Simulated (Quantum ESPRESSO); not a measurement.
# MnPSe3: which magnetic order is lowest, part 2 of 2

Does MnPSe3 prefer parallel or opposed moments, or none?

Quantum ESPRESSO 7.5; PBE with U = 4 eV on Mn d (ortho-atomic projectors); plane waves with GBRV 1.5 PBE potentials, no spin-orbit coupling.

So far, absolute magnetization (μB): step 2 (run 1, typed as ferro ++) 10.0.

### 3. Start 2: antiferro +−

pw.in

```
&CONTROL
  calculation = 'scf'
  prefix = 'pwscf'
  outdir = './tmp'
  pseudo_dir = './pseudo'
  disk_io = 'nowf'
/
&SYSTEM
  ibrav = 0
  celldm(1) = 8
  nat = 10
  ntyp = 4
  ecutwfc = 40
  ecutrho = 280
  nbnd = 51
  occupations = 'smearing'
  smearing = 'fd'
  degauss = 0.00367493
  nspin = 2
  starting_magnetization(1) = 0.3
  starting_magnetization(2) = -0.3
  starting_magnetization(3) = 0
  starting_magnetization(4) = 0
/
&ELECTRONS
  conv_thr = 2d-08
  electron_maxstep = 150
  mixing_beta = 0.3
/
ATOMIC_SPECIES
Mn1    54.9380 mn_pbe_v1.5.uspp.F.UPF
Mn2    54.9380 mn_pbe_v1.5.uspp.F.UPF
P      30.9738 p_pbe_v1.5.uspp.F.UPF
Se     78.9710 se_pbe_v1.uspp.F.UPF
CELL_PARAMETERS alat
   0.7558385856790    0.4363836109003    1.6311873965189
  -0.7558385856790    0.4363836109003    1.6311873965189
   0.0000000000000   -0.8727672218006    1.6311873965189
ATOMIC_POSITIONS crystal
Mn1     0.8323828600    0.8323828600    0.8323828600
Mn2     0.1676171400    0.1676171400    0.1676171400
P       0.5535793900    0.5535793900    0.5535793900
P       0.4464206100    0.4464206100    0.4464206100
Se      0.4151439300    0.7494138000    0.0889330100
Se      0.0889330100    0.4151439300    0.7494138000
Se      0.7494138000    0.0889330100    0.4151439300
Se      0.5848560700    0.2505862000    0.9110669900
Se      0.9110669900    0.5848560700    0.2505862000
Se      0.2505862000    0.9110669900    0.5848560700
K_POINTS automatic
4 4 4 0 0 0
HUBBARD {ortho-atomic}
U Mn1-3d 4.0000
U Mn2-3d 4.0000
```

Launch:

```bash
$ OMP_NUM_THREADS=1 mpirun -n 4 pw.x -nk 4 -in pw.in > pw.out
```

Output:

```text
[banner, memory and clock lines left out]
Program PWSCF v.7.5 starts

     Message from routine setup:
     using ibrav=0 with symmetry is DISCOURAGED, use correct ibrav instead

     bravais-lattice index     =            0
     lattice parameter (alat)  =       8.0000  a.u.
     unit-cell volume          =    1652.8086 (a.u.)^3
     number of atoms/cell      =           10
     number of atomic types    =            4
     number of electrons       =        76.00
     number of Kohn-Sham states=           51
     kinetic-energy cutoff     =      40.0000  Ry
     charge density cutoff     =     280.0000  Ry
     scf convergence threshold =      2.0E-08
     mixing beta               =       0.3000
     number of iterations used =            8  plain     mixing
     Exchange-correlation= SLA  PW   PBE  PBE
                           (   1   4   3   4   0   0   0)
     Hubbard projectors: ortho-atomic
     Hubbard parameters of DFT+U (Dudarev formulation) in eV:
     U(Mn1-3d) =  4.0000
     U(Mn2-3d) =  4.0000

     Internal variables: lda_plus_u =T, lda_plus_u_kind = 0

     Internal variables: orbital_resolved =F, hub_pot_fix =F, apply_U = F

     celldm(1)=   8.000000  celldm(2)=   0.000000  celldm(3)=   0.000000
     celldm(4)=   0.000000  celldm(5)=   0.000000  celldm(6)=   0.000000

     crystal axes: (cart. coord. in units of alat)
               a(1) = (   0.755839   0.436384   1.631187 )
               a(2) = (  -0.755839   0.436384   1.631187 )
               a(3) = (   0.000000  -0.872767   1.631187 )

     reciprocal axes: (cart. coord. in units 2 pi/alat)
               b(1) = (  0.661517  0.381927  0.204350 )
               b(2) = ( -0.661517  0.381927  0.204350 )
               b(3) = ( -0.000000 -0.763854  0.204350 )

     PseudoPot. # 1 for Mn read from file:
     mn_pbe_v1.5.uspp.F.UPF
     Pseudo is Ultrasoft + core correction, Zval = 15.0

     PseudoPot. # 2 for Mn read from file:
     mn_pbe_v1.5.uspp.F.UPF
     Pseudo is Ultrasoft + core correction, Zval = 15.0

     PseudoPot. # 3 for P  read from file:
     p_pbe_v1.5.uspp.F.UPF
     Pseudo is Ultrasoft + core correction, Zval =  5.0

     PseudoPot. # 4 for Se read from file:
     se_pbe_v1.uspp.F.UPF
     Pseudo is Ultrasoft + core correction, Zval =  6.0

     atomic species   valence    mass     pseudopotential
     Mn1              15.00    54.93800     Mn( 1.00)
     Mn2              15.00    54.93800     Mn( 1.00)
     P                 5.00    30.97380     P ( 1.00)
     Se                6.00    78.97100     Se( 1.00)

     Starting magnetic structure
     atomic species   magnetization
     Mn1             0.300
     Mn2            -0.300
     P               0.000
     Se              0.000

      3 Sym. Ops. (no inversion) found

   Cartesian axes

     site n.     atom                  positions (alat units)
         1        Mn1    tau(   1) = (   0.0000000  -0.0000000   4.0733173  )
         2        Mn2    tau(   2) = (  -0.0000000   0.0000000   0.8202449  )
         3        P      tau(   3) = (   0.0000000  -0.0000000   2.7089752  )
         4        P      tau(   4) = (  -0.0000000   0.0000000   2.1845870  )
         5        Se     tau(   5) = (  -0.2526541   0.4305761   2.0446783  )
         6        Se     tau(   6) = (  -0.2465628  -0.4340929   2.0446783  )
         7        Se     tau(   7) = (   0.4992169   0.0035168   2.0446783  )
         8        Se     tau(   8) = (   0.2526541  -0.4305761   2.8488839  )
         9        Se     tau(   9) = (   0.2465628   0.4340929   2.8488839  )
        10        Se     tau(  10) = (  -0.4992169  -0.0035168   2.8488839  )

     number of k points=    14  Fermi-Dirac smearing, width (Ry)=  0.0037
                       cart. coord. in units 2pi/alat
        k(    1) = (   0.0000000   0.0000000   0.0000000), wk =   0.0156250
        k(    2) = (  -0.0000000  -0.1909635   0.0510875), wk =   0.0937500
        k(    3) = (   0.0000000   0.3819270  -0.1021751), wk =   0.0468750
        k(    4) = (  -0.1653792  -0.0954817   0.1021751), wk =   0.0937500
        k(    5) = (  -0.1653792   0.4774087  -0.0510875), wk =   0.0937500
        [... 9 further k-points ...]

     Dense  grid:   130893 G-vectors     FFT dimensions: (  80,  80,  80)

     Smooth grid:    56513 G-vectors     FFT dimensions: (  60,  60,  60)

     Check: negative core charge=   -0.000012
     Generating pointlists ...
     new r_m :   0.2665 (alat units)  2.1318 (a.u.) for type    1
     new r_m :   0.2665 (alat units)  2.1318 (a.u.) for type    2
     new r_m :   0.2139 (alat units)  1.7109 (a.u.) for type    3
     new r_m :   0.2139 (alat units)  1.7109 (a.u.) for type    4

     Initial potential from superposition of free atoms

     starting charge      74.9991, renormalised to      76.0000

     STARTING HUBBARD OCCUPATIONS:

     =================== HUBBARD OCCUPATIONS ===================
     ------------------------ ATOM    1 ------------------------
     Tr[ns(  1)] (up, down, total) =   5.00000  0.00000  5.00000
     Atomic magnetic moment for atom   1 =   5.00000
     [... lines left out ...]
     ------------------------ ATOM    2 ------------------------
     Tr[ns(  2)] (up, down, total) =   0.00000  5.00000  5.00000
     Atomic magnetic moment for atom   2 =  -5.00000
     [... lines left out ...]
     Number of occupied Hubbard levels =   10.0000

     Atomic wfc used for Hubbard projectors are orthogonalized

     Starting wfcs are   58 randomized atomic wfcs

     Self-consistent Calculation

     iteration #  1     ecut=    40.00 Ry     beta= 0.30
     Davidson diagonalization with overlap
     ethr =  1.00E-02,  avg # of iterations =  3.0

     =================== HUBBARD OCCUPATIONS ===================
     ------------------------ ATOM    1 ------------------------
     Tr[ns(  1)] (up, down, total) =   4.95219  0.22299  5.17518
     Atomic magnetic moment for atom   1 =   4.72920
     [... lines left out ...]
     ------------------------ ATOM    2 ------------------------
     Tr[ns(  2)] (up, down, total) =   0.22298  4.95225  5.17523
     Atomic magnetic moment for atom   2 =  -4.72926
     [... lines left out ...]
     Number of occupied Hubbard levels =   10.3504

     Threshold (ethr) on eigenvalues was too large:
     Diagonalizing with lowered threshold

     Davidson diagonalization with overlap
     ethr =  5.06E-04,  avg # of iterations =  2.0

     total energy              =    -715.09152870 Ry
     estimated scf accuracy    <       0.38939034 Ry

     total magnetization       =    -0.00 Bohr mag/cell
     absolute magnetization    =     9.66 Bohr mag/cell

     iteration #  2     ecut=    40.00 Ry     beta= 0.30
     Davidson diagonalization with overlap
     ethr =  5.12E-04,  avg # of iterations =  2.9

     total energy              =    -715.14184768 Ry
     estimated scf accuracy    <       0.08021315 Ry

     total magnetization       =     0.00 Bohr mag/cell
     absolute magnetization    =     9.61 Bohr mag/cell

     [... further iterations left out ...]

     iteration # 10     ecut=    40.00 Ry     beta= 0.30
     Davidson diagonalization with overlap
     ethr =  1.99E-10,  avg # of iterations =  5.4

     negative rho (up, down):  2.782E-04 2.782E-04

     total energy              =    -715.15868837 Ry
     estimated scf accuracy    <       0.00000007 Ry

     total magnetization       =    -0.00 Bohr mag/cell
     absolute magnetization    =     9.70 Bohr mag/cell

     iteration # 11     ecut=    40.00 Ry     beta= 0.30
     Davidson diagonalization with overlap
     ethr =  8.69E-11,  avg # of iterations =  2.0

     negative rho (up, down):  2.778E-04 2.778E-04

     Magnetic moment per site  (integrated on atomic sphere of radius R)
     atom   1 (R=0.266)  charge= 13.3310  magn=  4.4981
     atom   2 (R=0.266)  charge= 13.3310  magn= -4.4981
     atom   3 (R=0.214)  charge=  2.4301  magn= -0.0002
     atom   4 (R=0.214)  charge=  2.4301  magn=  0.0002
     atom   5 (R=0.214)  charge=  2.8585  magn= -0.0003
     atom   6 (R=0.214)  charge=  2.8585  magn= -0.0003
     atom   7 (R=0.214)  charge=  2.8585  magn= -0.0003
     atom   8 (R=0.214)  charge=  2.8585  magn=  0.0003
     atom   9 (R=0.214)  charge=  2.8585  magn=  0.0003
     atom  10 (R=0.214)  charge=  2.8585  magn=  0.0003

     End of self-consistent calculation

     =================== HUBBARD OCCUPATIONS ===================
     ------------------------ ATOM    1 ------------------------
     Tr[ns(  1)] (up, down, total) =   4.97094  0.29548  5.26642
     Atomic magnetic moment for atom   1 =   4.67546
     [... lines left out ...]
     ------------------------ ATOM    2 ------------------------
     Tr[ns(  2)] (up, down, total) =   0.29548  4.97094  5.26642
     Atomic magnetic moment for atom   2 =  -4.67546
     [... lines left out ...]
     Number of occupied Hubbard levels =   10.5328

     [... lines left out ...]
     the Fermi energy is     6.3992 ev

!    total energy              =    -715.15868846 Ry
     estimated scf accuracy    <          4.0E-09 Ry
     smearing contrib. (-TS)   =      -0.00000000 Ry
     internal energy E=F+TS    =    -715.15868846 Ry

     The total energy is F=E-TS. E is the sum of the following terms:
     one-electron contribution =    -419.00833430 Ry
     hartree contribution      =     235.04477597 Ry
     xc contribution           =    -243.64639908 Ry
     ewald contribution        =    -287.63543628 Ry
     Hubbard energy            =       0.08670523 Ry

     total magnetization       =     0.00 Bohr mag/cell
     absolute magnetization    =     9.70 Bohr mag/cell

     convergence has been achieved in  11 iterations
```

Elapsed: 91 s, on 4 MPI ranks of Intel Xeon 6975P-C (Granite Rapids), shared host; peak memory 1.4 GiB.

Spin moment in the atom's sphere by atom:

```
atom  spin moment in the atom's sphere (μB)
 Mn1                                   4.50
 Mn2                                  -4.50
  P3                                   0.00
  P4                                   0.00
 Se5                                   0.00
 Se6                                   0.00
 Se7                                   0.00
 Se8                                   0.00
 Se9                                   0.00
Se10                                   0.00
```

This step gave:

```yaml
smearing_term_ts: 2.00e-9 eV
magnetization: 0 μB
absolute_magnetization: 9.7 μB
final_state: antiferromagnetic
```

### 4. Run 3 (no spin polarisation)

Changes to pw.in since step 3:

```diff
@@ -11,3 +11,3 @@
   nat = 10
-  ntyp = 4
+  ntyp = 3
   ecutwfc = 40
@@ -18,7 +18,2 @@
   degauss = 0.00367493
-  nspin = 2
-  starting_magnetization(1) = 0.3
-  starting_magnetization(2) = -0.3
-  starting_magnetization(3) = 0
-  starting_magnetization(4) = 0
 /
@@ -30,4 +25,3 @@
 ATOMIC_SPECIES
-Mn1    54.9380 mn_pbe_v1.5.uspp.F.UPF
-Mn2    54.9380 mn_pbe_v1.5.uspp.F.UPF
+Mn     54.9380 mn_pbe_v1.5.uspp.F.UPF
 P      30.9738 p_pbe_v1.5.uspp.F.UPF
@@ -39,4 +33,4 @@
 ATOMIC_POSITIONS crystal
-Mn1     0.8323828600    0.8323828600    0.8323828600
-Mn2     0.1676171400    0.1676171400    0.1676171400
+Mn      0.8323828600    0.8323828600    0.8323828600
+Mn      0.1676171400    0.1676171400    0.1676171400
 P       0.5535793900    0.5535793900    0.5535793900
@@ -52,3 +46,2 @@
 HUBBARD {ortho-atomic}
-U Mn1-3d 4.0000
-U Mn2-3d 4.0000
+U Mn-3d 4.0000
```

Output:

```text
     [... lines left out ...]
Program PWSCF v.7.5 starts
     [... lines left out ...]
     number of atoms/cell      =           10
     [... lines left out ...]
     number of electrons       =        76.00
     number of Kohn-Sham states=           51
     kinetic-energy cutoff     =      40.0000  Ry
     charge density cutoff     =     280.0000  Ry
     scf convergence threshold =      2.0E-08
     [... lines left out ...]
      6 Sym. Ops., with inversion, found
     [... lines left out ...]
     number of k points=    14  Fermi-Dirac smearing, width (Ry)=  0.0037
     [... lines left out ...]
     iteration # 15     ecut=    40.00 Ry     beta= 0.30
     [... lines left out ...]
     Tr[ns(  1)] =   5.79033
     [... lines left out ...]
     Tr[ns(  2)] =   5.79033
     [... lines left out ...]
     the Fermi energy is     5.1863 ev
!    total energy              =    -714.53431709 Ry
     estimated scf accuracy    <       0.00000002 Ry
     smearing contrib. (-TS)   =      -0.00592418 Ry
     [... lines left out ...]
     convergence has been achieved in  15 iterations
```

It took 70 s on 4 MPI ranks; peak memory 1.1 GiB; 4.6 min of CPU time.

Read from the output:

| Property | Result |
| --- | --- |
| smearing term TS | 0.08060 eV |
| final state | non-magnetic (no spin polarisation) |

### 5. A faulty input

As a test, an input with a fault in it is run.

Changes to pw.in since step 4:

```diff
@@ -9,3 +9,2 @@
   ibrav = 0
-  celldm(1) = 8
   nat = 10
@@ -14,3 +13,3 @@
   ecutrho = 280
-  nbnd = 51
+  nbnd = 56
   occupations = 'smearing'
@@ -18,6 +17,10 @@
   degauss = 0.00367493
+  nspin = 2
+  starting_magnetization(1) = 0.3
+  starting_magnetization(2) = 0
+  starting_magnetization(3) = 0
 /
 &ELECTRONS
-  conv_thr = 2d-08
-  electron_maxstep = 150
+  conv_thr = 1d-18
+  electron_maxstep = 100
   mixing_beta = 0.3
@@ -28,6 +31,6 @@
 Se     78.9710 se_pbe_v1.uspp.F.UPF
-CELL_PARAMETERS alat
-   0.7558385856790    0.4363836109003    1.6311873965189
-  -0.7558385856790    0.4363836109003    1.6311873965189
-   0.0000000000000   -0.8727672218006    1.6311873965189
+CELL_PARAMETERS angstrom
+   3.1997804373    1.8473940968    6.9054975756
+  -3.1997804373    1.8473940968    6.9054975756
+   0.0000000000   -3.6947881936    6.9054975756
 ATOMIC_POSITIONS crystal
```

Output:

```text
     [... lines left out ...]
Program PWSCF v.7.5 starts
     [... lines left out ...]
     number of atoms/cell      =           10
     [... lines left out ...]
     number of electrons       =        76.00
     number of Kohn-Sham states=           56
     kinetic-energy cutoff     =      40.0000  Ry
     charge density cutoff     =     280.0000  Ry
     scf convergence threshold =      1.0E-18
     [... lines left out ...]
      6 Sym. Ops., with inversion, found
     [... lines left out ...]
     number of k points=    14  Fermi-Dirac smearing, width (Ry)=  0.0037
     [... lines left out ...]
     iteration # 41     ecut=    40.00 Ry     beta= 0.30
     [... lines left out ...]
[key lines of the parts left out:]
total energy              =    -715.15484474 Ry
total magnetization       =    10.00 Bohr mag/cell
```

It took 4 min on 4 MPI ranks; peak memory 1.4 GiB.

Residual by cycle:

cycle, log10 residual and a bar from the least value:
```
        1        0.7 ##############################
        5       -2.5 ########################
        8       -4.7 ####################
       12       -8.0 ##############
       15      -10.0 ##########
       19      -12.6 #####
       22      -14.0 ###
       26      -15.3 
       29      -15.3 
       33      -15.4 
       36      -15.4 
       40      -15.4
```

The run was cut off at its time limit.

After 40 cycles the residual stands at 4.4e-16.

The fault put into the input: a threshold that can't be met.

### 6. The states side by side

An order is kept where moments of 0.15 μB or more survive with the typed signs; meshes match where a doubled cell samples the same k points as the first cell.

Orders:

```
               start        final state  typed order kept  energy over the lowest (meV a seeded atom)  largest site moment (μB)  net moment (μB a cell of the first run)  mesh matched  CPU time (s)
            ferro ++      ferromagnetic               yes                                       26.15                     4.519                                       10           yes         287.2
        antiferro +-  antiferromagnetic               yes                                           0                     4.498                                        0           yes         363.1
no spin polarisation       non-magnetic                 -                                        4248                         0                                        0           yes         278.3
```

### 7. Occupations of the corrected shells in the lowest state

Occupations of the Hubbard shells:

```
block  type  shell  spin  electrons             occupation numbers
    1   Mn1     3d    up      4.971  0.993 0.993 0.994 0.994 0.996
    1   Mn1     3d  down     0.2955  0.017 0.017 0.022 0.119 0.119
    2   Mn2     3d    up     0.2955  0.017 0.017 0.022 0.119 0.119
    2   Mn2     3d  down      4.971  0.993 0.993 0.994 0.994 0.996
```

### 8. What came out

```json
{
 "lowest state found": "antiferromagnetic (from antiferro +-)",
 "largest site moment": "4.50 μB",
 "next state with moments": "ferromagnetic, 26.1 meV a seeded atom higher",
 "state without moments (under the same U)": "4248 meV a seeded atom higher"
}
```

What this shows: Under a U the spinless run pays the Hubbard penalty of a partly filled shell, so its energy overstates what forming the moments gains. This is the lowest of 3 collinear or spinless starts, no proof of the ground state. A computed site moment is spin alone and hangs on the region that is counted: the program's spheres do not touch and miss the tail of the moment. Measured moments hold any orbital part as well, and belong to the order of the sample, which need not be the order of this run. In another run degenerate orbitals of a corrected shell are partly filled, so under the U its energy may be too high.

Comparison with the measured values:

| quantity | measured | in the sphere | projected shell |
| --- | --- | --- | --- |
| moment (Mn) (μB) | 4.666 | 4.50 (-3.6 %) | 4.68 (+0.2 %) |

Measured values from arxiv:2404.02328 (2024).

Verdict: For the moment, of the levels listed nearest comes projected shell (+0.2 %) and farthest in the sphere (-3.6 %). No cell relaxation is part of this session.

[Logs and program files are shortened in this print: banners, set-up blocks, solver, clock and traceback lines can be left out without a mark of their own.]

[Logs are printed without paths, hosts, clocks, repeated set-up lines and the standing remarks that a program may print on its own settings, such as how far it seeks lower states.]

[Hosts, paths, dates, database ids (printed as entryN), source tags and the programs' standing remarks are cut or masked in the printed files.]

[Where a cell is said to come from a database of computed structures, the database is the Materials Project.]
